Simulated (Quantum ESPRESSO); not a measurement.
# TePb (Fm-3m): phonons against volume, part 3 of 8

Which modes of TePb drive its thermal expansion?

Quantum ESPRESSO 7.5; DFT PBE, scalar-relativistic, plane waves, GBRV ultrasoft pseudopotentials.

So far. Step 2 (A first coarse run): The start is under 2.0 GPa at this level and looks like an insulator or semiconductor on this mesh. Step 3 (Relaxation): After the last step pw.x solved the final cell once more on a basis chosen for it, which moves the energy without moving the atoms.

## (4) Self-consistent run

A tight ground state at this cell gives the energy and pressure of this member.

Input file scf.in:

```
&control
   calculation = 'scf'
   prefix = 'x'
   outdir = './tmp'
   pseudo_dir = './pseudo'
   tprnfor = .true.
   tstress = .true.
/
&system
   ibrav = 0
   nat = 2
   ntyp = 2
   ecutwfc = 40.0
   ecutrho = 240.0
   occupations = 'fixed'
   nbnd = 12
/
&electrons
   conv_thr = 1.0d-12
   mixing_beta = 0.7
   electron_maxstep = 100
/
ATOMIC_SPECIES
 Te    127.6000  Te.upf
 Pb    207.2000  Pb.upf
CELL_PARAMETERS angstrom
     0.000000000    3.281530339    3.281530339
     3.281530339    0.000000000    3.281530339
     3.281530339    3.281530339    0.000000000
ATOMIC_POSITIONS crystal
 Te     0.500000000   0.500000000   0.500000000
 Pb     0.000000000   0.000000000   0.000000000
K_POINTS automatic
 8 8 8 0 0 0
```

Command:

```sh
$ OMP_NUM_THREADS=1 mpirun -n 8 pw.x -nk 8 -in scf.in > scf.out
```

What it wrote:

```text
[banner, memory and clock lines left out]
Program PWSCF v.7.5

     Message from routine setup:
     using ibrav=0 with symmetry is DISCOURAGED, use correct ibrav instead

     G-vector sticks info

     bravais-lattice index     =            0
     lattice parameter (alat)  =       8.7698  a.u.
     unit-cell volume          =     476.9313 (a.u.)^3
     number of atoms/cell      =            2
     number of atomic types    =            2
     number of electrons       =        20.00
     number of Kohn-Sham states=           12
     kinetic-energy cutoff     =      40.0000  Ry
     charge density cutoff     =     240.0000  Ry
     scf convergence threshold =      1.0E-12
     mixing beta               =       0.7000
     number of iterations used =            8  plain     mixing
     Exchange-correlation= SLA  PW   PBE  PBE
                           (   1   4   3   4   0   0   0)

     celldm(1)=   8.769812  celldm(2)=   0.000000  celldm(3)=   0.000000
     celldm(4)=   0.000000  celldm(5)=   0.000000  celldm(6)=   0.000000

     crystal axes: (cart. coord. in units of alat)
               a(1) = (   0.000000   0.707107   0.707107 )
               a(2) = (   0.707107   0.000000   0.707107 )
               a(3) = (   0.707107   0.707107   0.000000 )

     reciprocal axes: (cart. coord. in units 2 pi/alat)
               b(1) = ( -0.707107  0.707107  0.707107 )
               b(2) = (  0.707107 -0.707107  0.707107 )
               b(3) = (  0.707107  0.707107 -0.707107 )

     PseudoPot. # 1 for Te read from file:
     ./pseudo/Te.upf
     Pseudo is Ultrasoft + core correction, Zval =  6.0
     Using radial grid of  891 points,  5 beta functions with:
                l(1) =   0
                l(2) =   0
                l(3) =   1
                l(4) =   1
                l(5) =   2
     Q(r) pseudized with  6 coefficients,  rinner =    1.800   1.800   1.800
                                                       1.800   1.800

     PseudoPot. # 2 for Pb read from file:
     ./pseudo/Pb.upf
     Pseudo is Ultrasoft + core correction, Zval = 14.0
     Using radial grid of  899 points,  6 beta functions with:
                l(1) =   0
                l(2) =   0
                l(3) =   1
                l(4) =   1
                l(5) =   2
                l(6) =   2
     Q(r) pseudized with  6 coefficients,  rinner =    1.000   1.000   1.000
                                                       1.000   1.000

     atomic species   valence    mass     pseudopotential
     Te                6.00   127.60000     Te( 1.00)
     Pb               14.00   207.20000     Pb( 1.00)

     48 Sym. Ops., with inversion, found

   Cartesian axes

     site n.     atom                  positions (alat units)
         1        Te     tau(   1) = (   0.7071068   0.7071068   0.7071068  )
         2        Pb     tau(   2) = (   0.0000000   0.0000000   0.0000000  )

     number of k points=    29
                       cart. coord. in units 2pi/alat
        k(    1) = (   0.0000000   0.0000000   0.0000000), wk =   0.0039062
        k(    2) = (   0.0883883   0.0883883  -0.0883883), wk =   0.0312500
        k(    3) = (   0.1767767   0.1767767  -0.1767767), wk =   0.0312500
        k(    4) = (   0.2651650   0.2651650  -0.2651650), wk =   0.0312500
        k(    5) = (  -0.3535534  -0.3535534   0.3535534), wk =   0.0156250
        k(    6) = (   0.1767767   0.0000000   0.0000000), wk =   0.0234375
        k(    7) = (   0.2651650   0.0883883  -0.0883883), wk =   0.0937500
        k(    8) = (   0.3535534   0.1767767  -0.1767767), wk =   0.0937500
        k(    9) = (  -0.2651650  -0.4419417   0.4419417), wk =   0.0937500
        k(   10) = (  -0.1767767  -0.3535534   0.3535534), wk =   0.0937500
        k(   11) = (  -0.0883883  -0.2651650   0.2651650), wk =   0.0937500
        k(   12) = (   0.0000000  -0.1767767   0.1767767), wk =   0.0468750
        k(   13) = (   0.3535534   0.0000000   0.0000000), wk =   0.0234375
        k(   14) = (   0.4419417   0.0883883  -0.0883883), wk =   0.0937500
        k(   15) = (  -0.1767767  -0.5303301   0.5303301), wk =   0.0937500
        k(   16) = (  -0.0883883  -0.4419417   0.4419417), wk =   0.0937500
[...]
k(   22) = (   0.3535534   0.1767767   0.0000000), wk =   0.0937500
        k(   23) = (  -0.2651650  -0.4419417   0.6187184), wk =   0.1875000
        k(   24) = (  -0.1767767  -0.3535534   0.5303301), wk =   0.0937500
        k(   25) = (  -0.1767767  -0.5303301   0.7071068), wk =   0.0937500
        k(   26) = (  -0.0883883  -0.4419417   0.6187184), wk =   0.1875000
        k(   27) = (   0.0000000  -0.3535534   0.5303301), wk =   0.0937500
        k(   28) = (  -0.7071068   0.1767767  -0.0000000), wk =   0.0468750
        k(   29) = (  -0.7071068   0.3535534   0.0000000), wk =   0.0234375

     Dense  grid:    29939 G-vectors     FFT dimensions: (  45,  45,  45)

     Smooth grid:    16361 G-vectors     FFT dimensions: (  36,  36,  36)

     Check: negative core charge=   -0.000002

     Initial potential from superposition of free atoms

     starting charge      19.9974, renormalised to      20.0000

     negative rho (up, down):  1.642E-02 0.000E+00
     Starting wfcs are   13 randomized atomic wfcs

     per-process dynamical memory:    25.1 Mb

     Self-consistent Calculation

     iteration #  1     ecut=    40.00 Ry     beta= 0.70
     Davidson diagonalization with overlap
     ethr =  1.00E-02,  avg # of iterations =  2.2

     Threshold (ethr) on eigenvalues was too large:
     Diagonalizing with lowered threshold

     Davidson diagonalization with overlap
     ethr =  2.10E-04,  avg # of iterations =  2.4

     negative rho (up, down):  1.559E-02 0.000E+00

     total energy              =    -190.70083659 Ry
     estimated scf accuracy    <       0.04061344 Ry

     iteration #  2     ecut=    40.00 Ry     beta= 0.70
     Davidson diagonalization with overlap
     ethr =  2.03E-04,  avg # of iterations =  2.7

     negative rho (up, down):  1.595E-02 0.000E+00

     total energy              =    -190.71206626 Ry
     estimated scf accuracy    <       0.01999788 Ry

     iteration #  3     ecut=    40.00 Ry     beta= 0.70
     Davidson diagonalization with overlap
     ethr =  1.00E-04,  avg # of iterations =  2.2

     negative rho (up, down):  1.592E-02 0.000E+00

     total energy              =    -190.71633514 Ry
     estimated scf accuracy    <       0.00017104 Ry

     iteration #  4     ecut=    40.00 Ry     beta= 0.70
     Davidson diagonalization with overlap
     ethr =  8.55E-07,  avg # of iterations =  6.4

     negative rho (up, down):  1.595E-02 0.000E+00

[...]
Davidson diagonalization with overlap
     ethr =  1.38E-08,  avg # of iterations =  1.9

     negative rho (up, down):  1.605E-02 0.000E+00

     total energy              =    -190.71646143 Ry
     estimated scf accuracy    <       0.00000053 Ry

     iteration #  8     ecut=    40.00 Ry     beta= 0.70
     Davidson diagonalization with overlap
     ethr =  2.65E-09,  avg # of iterations =  6.2

     negative rho (up, down):  1.605E-02 0.000E+00

     total energy              =    -190.71646178 Ry
     estimated scf accuracy    <       0.00000001 Ry

     iteration #  9     ecut=    40.00 Ry     beta= 0.70
     Davidson diagonalization with overlap
     ethr =  6.44E-11,  avg # of iterations = 10.6

     negative rho (up, down):  1.605E-02 0.000E+00

     total energy              =    -190.71646181 Ry
     estimated scf accuracy    <          5.9E-09 Ry

     iteration # 10     ecut=    40.00 Ry     beta= 0.70
     Davidson diagonalization with overlap
     ethr =  2.96E-11,  avg # of iterations =  1.9

     negative rho (up, down):  1.605E-02 0.000E+00

     total energy              =    -190.71646181 Ry
     estimated scf accuracy    <          1.8E-09 Ry

     iteration # 11     ecut=    40.00 Ry     beta= 0.70
     Davidson diagonalization with overlap
     ethr =  8.84E-12,  avg # of iterations =  4.2

     negative rho (up, down):  1.605E-02 0.000E+00

     total energy              =    -190.71646181 Ry
     estimated scf accuracy    <          2.2E-11 Ry

     iteration # 12     ecut=    40.00 Ry     beta= 0.70
     Davidson diagonalization with overlap
     ethr =  1.12E-13,  avg # of iterations = 13.4

     negative rho (up, down):  1.605E-02 0.000E+00

     total energy              =    -190.71646181 Ry
     estimated scf accuracy    <          3.6E-12 Ry

     iteration # 13     ecut=    40.00 Ry     beta= 0.70
     Davidson diagonalization with overlap
     ethr =  1.00E-13,  avg # of iterations =  1.6

     negative rho (up, down):  1.605E-02 0.000E+00

     End of self-consistent calculation

          k = 0.0000 0.0000 0.0000 (  2085 PWs)   bands (ev):

    -9.8623  -9.8623  -9.8579  -9.8579  -9.8579  -4.8470   1.0799   5.6313
     5.6313   5.6313  10.8911  10.8911

          k = 0.0884 0.0884-0.0884 (  2040 PWs)   bands (ev):

    -9.8637  -9.8637  -9.8574  -9.8559  -9.8559  -4.7220   0.7101   5.6674
     5.6674   5.8223  10.1225  10.3009

          k = 0.1768 0.1768-0.1768 (  2033 PWs)   bands (ev):

    -9.8676  -9.8676  -9.8565  -9.8506  -9.8506  -4.3638  -0.1479   5.7807
     5.7807   6.1986   8.9596   9.2914

          k = 0.2652 0.2652-0.2652 (  2030 PWs)   bands (ev):

    -9.8717  -9.8717  -9.8557  -9.8451  -9.8451  -3.8555  -1.0747   5.9525
     5.9525   6.5652   8.0383   8.4745

          k =-0.3536-0.3536 0.3536 (  2036 PWs)   bands (ev):

    -9.8734  -9.8734  -9.8553  -9.8429  -9.8429  -3.5339  -1.5531   6.0548
     6.0548   6.7989   7.6019   8.1444

          k = 0.1768 0.0000 0.0000 (  2029 PWs)   bands (ev):

    -9.8668  -9.8610  -9.8590  -9.8548  -9.8548  -4.6808   0.6512   5.3877
     5.3877   6.3465   9.0872  10.9129

          k = 0.2652 0.0884-0.0884 (  2031 PWs)   bands (ev):

    -9.8721  -9.8622  -9.8588  -9.8514  -9.8499  -4.4021   0.0688   5.2514
     5.3088   6.4653   8.4696  10.3578

          k = 0.3536 0.1768-0.1768 (  2036 PWs)   bands (ev):

    -9.8766  -9.8663  -9.8566  -9.8478  -9.8444  -3.9417  -0.7621   5.3152
     5.3920   5.9667   8.6314   9.5302

          k =-0.2652-0.4419 0.4419 (  2035 PWs)   bands (ev):

    -9.8779  -9.8701  -9.8544  -9.8452  -9.8422  -3.5143  -1.4091   5.1312
     5.5836   5.9683   8.5267   8.8495

          k =-0.1768-0.3536 0.3536 (  2035 PWs)   bands (ev):

    -9.8750  -9.8715  -9.8541  -9.8447  -9.8446  -3.6221  -1.2718   4.8183
     5.9612   6.4086   8.0972   8.3781

          k =-0.0884-0.2652 0.2652 (  2037 PWs)   bands (ev):

    -9.8699  -9.8697  -9.8556  -9.8499  -9.8469  -4.1066  -0.5295   4.8027
     6.1555   6.6675   8.1439   8.4777

          k = 0.0000-0.1768 0.1768 (  2027 PWs)   bands (ev):

    -9.8668  -9.8648  -9.8572  -9.8545  -9.8515  -4.5192   0.2432   5.1229
     5.9855   6.3193   9.0041   9.2488

          k = 0.3536 0.0000 0.0000 (  2020 PWs)   bands (ev):

    -9.8812  -9.8618  -9.8577  -9.8474  -9.8474  -4.2166  -0.0240   4.8731
     4.8731   5.5495   9.3311  11.2552

          k = 0.4419 0.0884-0.0884 (  2035 PWs)   bands (ev):

    -9.8887  -9.8615  -9.8587  -9.8442  -9.8427  -3.8527  -0.4731   4.5223
     4.7449   4.8505  10.2541  10.7350

          k =-0.1768-0.5303 0.5303 (  2044 PWs)   bands (ev):

    -9.8902  -9.8625  -9.8576  -9.8440  -9.8404  -3.4525  -1.0426   3.8842
     4.8976   5.0821   9.9517  10.1879

          k =-0.0884-0.4419 0.4419 (  2041 PWs)   bands (ev):

    -9.8852  -9.8666  -9.8521  -9.8469  -9.8425  -3.3557  -1.2652   3.6766
     5.3141   5.5755   9.2260   9.3359

          k = 0.0000-0.3536 0.3536 (  2029 PWs)   bands (ev):

[...]
k = 0.5303-0.0000 0.0000 (  2048 PWs)   bands (ev):

[...]
k =-0.0884-0.6187 0.6187 (  2047 PWs)   bands (ev):

[...]
k = 0.0000-0.5303 0.5303 (  2045 PWs)   bands (ev):

[...]
k =-0.7071 0.0000 0.0000 (  2044 PWs)   bands (ev):

[...]
k = 0.3536 0.1768 0.0000 (  2036 PWs)   bands (ev):

    -9.8783  -9.8630  -9.8586  -9.8477  -9.8462  -4.0727  -0.4024   4.5778
     5.5231   5.8737   8.9635   9.5268

          k =-0.2652-0.4419 0.6187 (  2041 PWs)   bands (ev):

    -9.8825  -9.8659  -9.8554  -9.8461  -9.8430  -3.6276  -0.9989   4.2495
     4.8764   6.1839   8.5597   9.8222

          k =-0.1768-0.3536 0.5303 (  2026 PWs)   bands (ev):

    -9.8839  -9.8675  -9.8523  -9.8477  -9.8412  -3.3689  -1.3235   4.2803
     4.4632   6.4140   8.1916  10.3081

          k =-0.1768-0.5303 0.7071 (  2051 PWs)   bands (ev):

    -9.8950  -9.8607  -9.8590  -9.8423  -9.8399  -3.5241  -0.7383   3.7207
     4.1219   5.2951  10.0294  10.9448

          k =-0.0884-0.4419 0.6187 (  2041 PWs)   bands (ev):

    -9.8944  -9.8621  -9.8561  -9.8458  -9.8382  -3.2666  -1.0473   3.3358
     3.9265   5.9274   9.0891  11.2989

          k = 0.0000-0.3536 0.5303 (  2040 PWs)   bands (ev):

    -9.8889  -9.8650  -9.8512  -9.8498  -9.8400  -3.3162  -1.1440   3.5123
     4.2020   6.4225   8.3851  10.8292

          k =-0.7071 0.1768-0.0000 (  2044 PWs)   bands (ev):

    -9.9032  -9.8616  -9.8570  -9.8410  -9.8365  -3.2636  -0.7531   2.8427
     3.9516   5.1309  10.4085  10.8291

          k =-0.7071 0.3536 0.0000 (  2048 PWs)   bands (ev):

    -9.8954  -9.8624  -9.8515  -9.8515  -9.8365  -3.1865  -1.0356   3.3358
     3.3358   6.5097   8.5089  11.9790

     highest occupied, lowest unoccupied level (ev):     6.7989    7.6019

!    total energy              =    -190.71646181 Ry
     estimated scf accuracy    <          4.4E-13 Ry

     The total energy is the sum of the following terms:
     one-electron contribution =     -48.32103046 Ry
     hartree contribution      =      35.92496294 Ry
     xc contribution           =     -77.79433395 Ry
     ewald contribution        =    -100.52606035 Ry

     convergence has been achieved in  13 iterations

     negative rho (up, down):  1.605E-02 0.000E+00

     Forces acting on atoms (cartesian axes, Ry/au):

     atom    1 type  1   force =     0.00000000    0.00000000    0.00000000
     atom    2 type  2   force =    -0.00000000   -0.00000000    0.00000000

     Total force =     0.000000     Total SCF correction =     0.000000

     Computing stress (Cartesian axis) and pressure

     negative rho (up, down):  1.605E-02 0.000E+00
          total   stress  (Ry/bohr**3)                   (kbar)     P=       -0.08
  -0.00000051  -0.00000000  -0.00000000           -0.08       -0.00       -0.00
  -0.00000000  -0.00000051  -0.00000000           -0.00       -0.08       -0.00
  -0.00000000  -0.00000000  -0.00000051           -0.00       -0.00       -0.08

     XML data file, charge density, pseudopotentials, collected wavefunctions
```

Run time: 4.8 s. Hardware: 8 MPI ranks of Arm Neoverse V2, shared host.

On a basis chosen for the relaxed cell the pressure is -0.008 GPa, small enough for phonons.

(Continued in part 4 of 8.)

[Logs are printed without paths, hosts, clocks, repeated set-up lines and the standing remarks that a program may print on its own settings, such as how far it seeks lower states.]

[Hosts, paths, dates, database ids (printed as entryN), source tags and the programs' standing remarks are cut or masked in the printed files.]

[A step with changed settings may run another functional than the one named; its input shows which.]

[Pressures of single members of a volume series are the stress at the run's cutoff; with an incomplete basis they can lie off −dE/dV of the same runs, and they are not shown converged.]
